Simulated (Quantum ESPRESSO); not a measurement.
# Fixed-spin-moment curve of CrAgS2, part 2 of 2

Aim: the energy of CrAgS2 as a function of the total spin moment of its primitive cell.

Quantum ESPRESSO 7.5; LDA with U = 2.1 eV on Cr d (ortho-atomic projectors); plane waves with GBRV 1.5 LDA potentials, no spin-orbit coupling.

So far, absolute magnetization (μB): step 2 (No moment imposed) 3.46.

The database entry behind the starting cell differs from later determinations by our own check (c about 0.3 % short), so it need not match the best structure at ambient conditions.

### 4. Moment fixed at 0.675 μB

The input, pw.in:

```
&CONTROL
  calculation = 'scf'
  prefix = 'pwscf'
  outdir = './tmp'
  pseudo_dir = './pseudo'
  disk_io = 'nowf'
/
&SYSTEM
  ibrav = 0
  nat = 4
  ntyp = 3
  ecutwfc = 40
  ecutrho = 280
  nbnd = 34
  occupations = 'smearing'
  smearing = 'fd'
  degauss = 0.00734986
  nspin = 2
  starting_magnetization(1) = 0.0482
  starting_magnetization(2) = 0
  starting_magnetization(3) = 0
  tot_magnetization = 0.675
/
&ELECTRONS
  conv_thr = 8d-09
  electron_maxstep = 150
  mixing_beta = 0.3
/
ATOMIC_SPECIES
Cr     51.9961 cr_lda_v1.5.uspp.F.UPF
Ag    107.8682 ag_lda_v1.4.uspp.F.UPF
S      32.0600 s_lda_v1.4.uspp.F.UPF
CELL_PARAMETERS bohr
   3.3045640741    1.9078909577   12.9011602528
  -3.3045640741    1.9078909577   12.9011602528
   0.0000000000   -3.8157819156   12.9011602528
ATOMIC_POSITIONS crystal
Cr      0.0000000000    0.0000000000    0.0000000000
Ag      0.1560000000    0.1560000000    0.1560000000
S       0.2713000000    0.2713000000    0.2713000000
S       0.7341000000    0.7341000000    0.7341000000
K_POINTS automatic
8 8 8 0 0 0
HUBBARD {ortho-atomic}
U Cr-3d 2.1000
```

Command:

```sh
OMP_NUM_THREADS=1 mpirun -n 2 pw.x -nk 2 -in pw.in > pw.out
```

The program printed:

```text
     [... lines left out ...]
Program PWSCF v.7.5 starts
     [... lines left out ...]
     number of atoms/cell      =            4
     [... lines left out ...]
     number of electrons       =        45.00 (up:  22.84, down:  22.16)
     number of Kohn-Sham states=           34
     kinetic-energy cutoff     =      40.0000  Ry
     charge density cutoff     =     280.0000  Ry
     scf convergence threshold =      8.0E-09
     [... lines left out ...]
      6 Sym. Ops. (no inversion) found
     [... lines left out ...]
     number of k points=    65  Fermi-Dirac smearing, width (Ry)=  0.0073
     [... lines left out ...]
     iteration # 28     ecut=    40.00 Ry     beta= 0.30
     [... lines left out ...]
     Magnetic moment per site  (integrated on atomic sphere of radius R)
     atom   1 (R=0.138)  charge= 11.8567  magn=  0.9203
     atom   2 (R=0.137)  charge= 16.3853  magn= -0.0361
     atom   3 (R=0.137)  charge=  3.9751  magn= -0.0981
     atom   4 (R=0.137)  charge=  3.9447  magn= -0.0990
     [... lines left out ...]
     Tr[ns(  1)] (up, down, total) =   2.82285  1.79260  4.61546
     [... lines left out ...]
     the spin up/dw Fermi energies are     9.7727   10.7569 ev
!    total energy              =    -519.25966264 Ry
     estimated scf accuracy    <          6.1E-09 Ry
     smearing contrib. (-TS)   =      -0.01198198 Ry
     [... lines left out ...]
     total magnetization       =     0.68 Bohr mag/cell
     absolute magnetization    =     1.33 Bohr mag/cell
     convergence has been achieved in  28 iterations
```

It took 12 min on 2 MPI ranks of Arm Neoverse V1, shared host; peak memory 0.49 GiB; 23 min of CPU time.

Spin moment in the atom's sphere by atom:

```csv
atom,spin moment in the atom's sphere (μB)
Cr1,0.920
Ag2,-0.036
S3,-0.098
S4,-0.099
```

Read from the output:

```yaml
magnetization: 0.675 μB
absolute_magnetization: 1.331 μB
half_the_difference_of_the_two_fermi_energies: -492.1 meV
```

### 5. Moment fixed at 1.35 μB

pw.in, as its differences from that of step 4:

```diff
@@ -18,6 +18,6 @@
   nspin = 2
-  starting_magnetization(1) = 0.0482
+  starting_magnetization(1) = 0.0964
   starting_magnetization(2) = 0
   starting_magnetization(3) = 0
-  tot_magnetization = 0.675
+  tot_magnetization = 1.35
 /
```

The program printed:

```text
     [... lines left out ...]
Program PWSCF v.7.5 starts
     [... lines left out ...]
     number of atoms/cell      =            4
     [... lines left out ...]
     number of electrons       =        45.00 (up:  23.18, down:  21.82)
     number of Kohn-Sham states=           34
     kinetic-energy cutoff     =      40.0000  Ry
     charge density cutoff     =     280.0000  Ry
     scf convergence threshold =      8.0E-09
     [... lines left out ...]
      6 Sym. Ops. (no inversion) found
     [... lines left out ...]
     number of k points=    65  Fermi-Dirac smearing, width (Ry)=  0.0073
     [... lines left out ...]
     iteration # 25     ecut=    40.00 Ry     beta= 0.30
     [... lines left out ...]
     Magnetic moment per site  (integrated on atomic sphere of radius R)
     atom   1 (R=0.138)  charge= 11.8692  magn=  1.7051
     atom   2 (R=0.137)  charge= 16.3843  magn= -0.0579
     atom   3 (R=0.137)  charge=  3.9767  magn= -0.1570
     atom   4 (R=0.137)  charge=  3.9442  magn= -0.1569
     [... lines left out ...]
     Tr[ns(  1)] (up, down, total) =   3.26182  1.34292  4.60475
     [... lines left out ...]
     the spin up/dw Fermi energies are     9.5396   11.1582 ev
!    total energy              =    -519.29272525 Ry
     estimated scf accuracy    <          5.2E-09 Ry
     smearing contrib. (-TS)   =      -0.00966209 Ry
     [... lines left out ...]
     total magnetization       =     1.35 Bohr mag/cell
     absolute magnetization    =     2.39 Bohr mag/cell
     convergence has been achieved in  25 iterations
```

The job ended after 10 min (2 MPI ranks; peak memory 0.49 GiB).

This step gave:

| Item | Value |
| --- | --- |
| magnetization | 1.35 μB |
| absolute magnetization | 2.394 μB |
| half the difference of the two Fermi energies | -809.3 meV |
| largest moment | 1.705 μB |

### 6. A faulty input

As a test, an input with a fault in it is run.

The input, pw.in:

```
&CONTROL
  calculation = 'scf'
  prefix = 'pwscf'
  outdir = './tmp'
  pseudo_dir = './pseudo'
  disk_io = 'nowf'
/
&SYSTEM
  ibrav = 0
  nat = 4
  ntyp = 3
  ecutwfc = 40
  ecutrho = 280
  nbnd = 33
  occupations = 'smearing'
  smearing = 'fd'
  nspin = 2
  starting_magnetization(1) = 0.2143
  starting_magnetization(2) = 0
  starting_magnetization(3) = 0
/
&ELECTRONS
  conv_thr = 8d-09
  electron_maxstep = 60
  mixing_beta = 0.3
/
ATOMIC_SPECIES
Cr     51.9961 cr_lda_v1.5.uspp.F.UPF
Ag    107.8682 ag_lda_v1.4.uspp.F.UPF
S      32.0600 s_lda_v1.4.uspp.F.UPF
CELL_PARAMETERS angstrom
   1.7487000000    1.0096124157    6.8270000000
  -1.7487000000    1.0096124157    6.8270000000
   0.0000000000   -2.0192248315    6.8270000000
ATOMIC_POSITIONS crystal
Cr      0.0000000000    0.0000000000    0.0000000000
Ag      0.1560000000    0.1560000000    0.1560000000
S       0.2713000000    0.2713000000    0.2713000000
S       0.7341000000    0.7341000000    0.7341000000
K_POINTS automatic
8 8 8 0 0 0
HUBBARD {ortho-atomic}
U Cr-3d 2.1000
```

The program printed:

```text
     [... lines left out ...]
Program PWSCF v.7.5 starts
     Error in routine  set_occupations (1):
      smearing requires a value for gaussian broadening (degauss)
 %%%%%%%%%%%%%%%%%%%%%%%%%%%%%%%%%%%%%%%%%%%%%%%%%%%%%%%%%%%%%%%%%%%%%%%%%%%%%%
     stopping ...
```

Elapsed: 0.5 s, on 2 MPI ranks; peak memory 0.05 GiB.

The input was rejected at the start.

The program's message: “set_occupations (1): smearing requires a value for gaussian broadening (degauss)”

The fault put into the input: smearing without a width.

### 7. E(M)

The runs not shown differ in the target, the start and the number of states alone. The point at 3.00 μB is the free run, entered with slope zero.

The energy over the lowest by total spin moment:

```csv
total spin moment (μB a cell),energy over the lowest (meV a cell)
0.00,2018
0.68,1843
1.35,1394
2.02,793
2.70,195
3.00,0
3.38,236
4.05,927
```

The dE/dM by total spin moment:

```csv
total spin moment (μB a cell),dE/dM (meV/μB)
0.00,0.180
0.68,-492
1.35,-809
2.02,-927
2.70,-793
3.00,0
3.38,839
4.05,1181
```

The largest site moment by total spin moment:

```csv
total spin moment (μB a cell),largest site moment (μB)
0.00,2.1e-4
0.68,0.920
1.35,1.71
2.02,2.30
2.70,2.69
3.00,2.82
3.38,2.92
4.05,3.09
```

### 8. Outcome

| Item | Value |
| --- | --- |
| moment of the free run | 3.00 μB a cell |
| energy at zero total moment | 2018 meV a cell over the lowest |

In words: At zero total moment the site moments vanish, so the 2018 meV a cell is the energy of forming them, the change of the Hubbard energy included. The points show one minimum alone. The free run has a whole-number moment, and the slope goes from -793 to 839 meV/μB between its neighbours: a kink, as where a spin channel has a gap, so no stiffness is given. The cell holds one seeded atom, so opposed orders, which may lie lower, cannot form in it. Energies are free energies at an electronic temperature of 1160 K, which lowers moments and differences where the moments are itinerant.

[Logs and program files are shortened in this print: banners, set-up blocks, solver, clock and traceback lines can be left out without a mark of their own.]

[Logs are printed without paths, hosts, clocks, repeated set-up lines and the standing remarks that a program may print on its own settings, such as how far it seeks lower states.]

[Hosts, paths, dates, database ids (printed as entryN), source tags and the programs' standing remarks are cut or masked in the printed files.]

[Where a cell is said to come from a database of computed structures, the database is the Materials Project.]
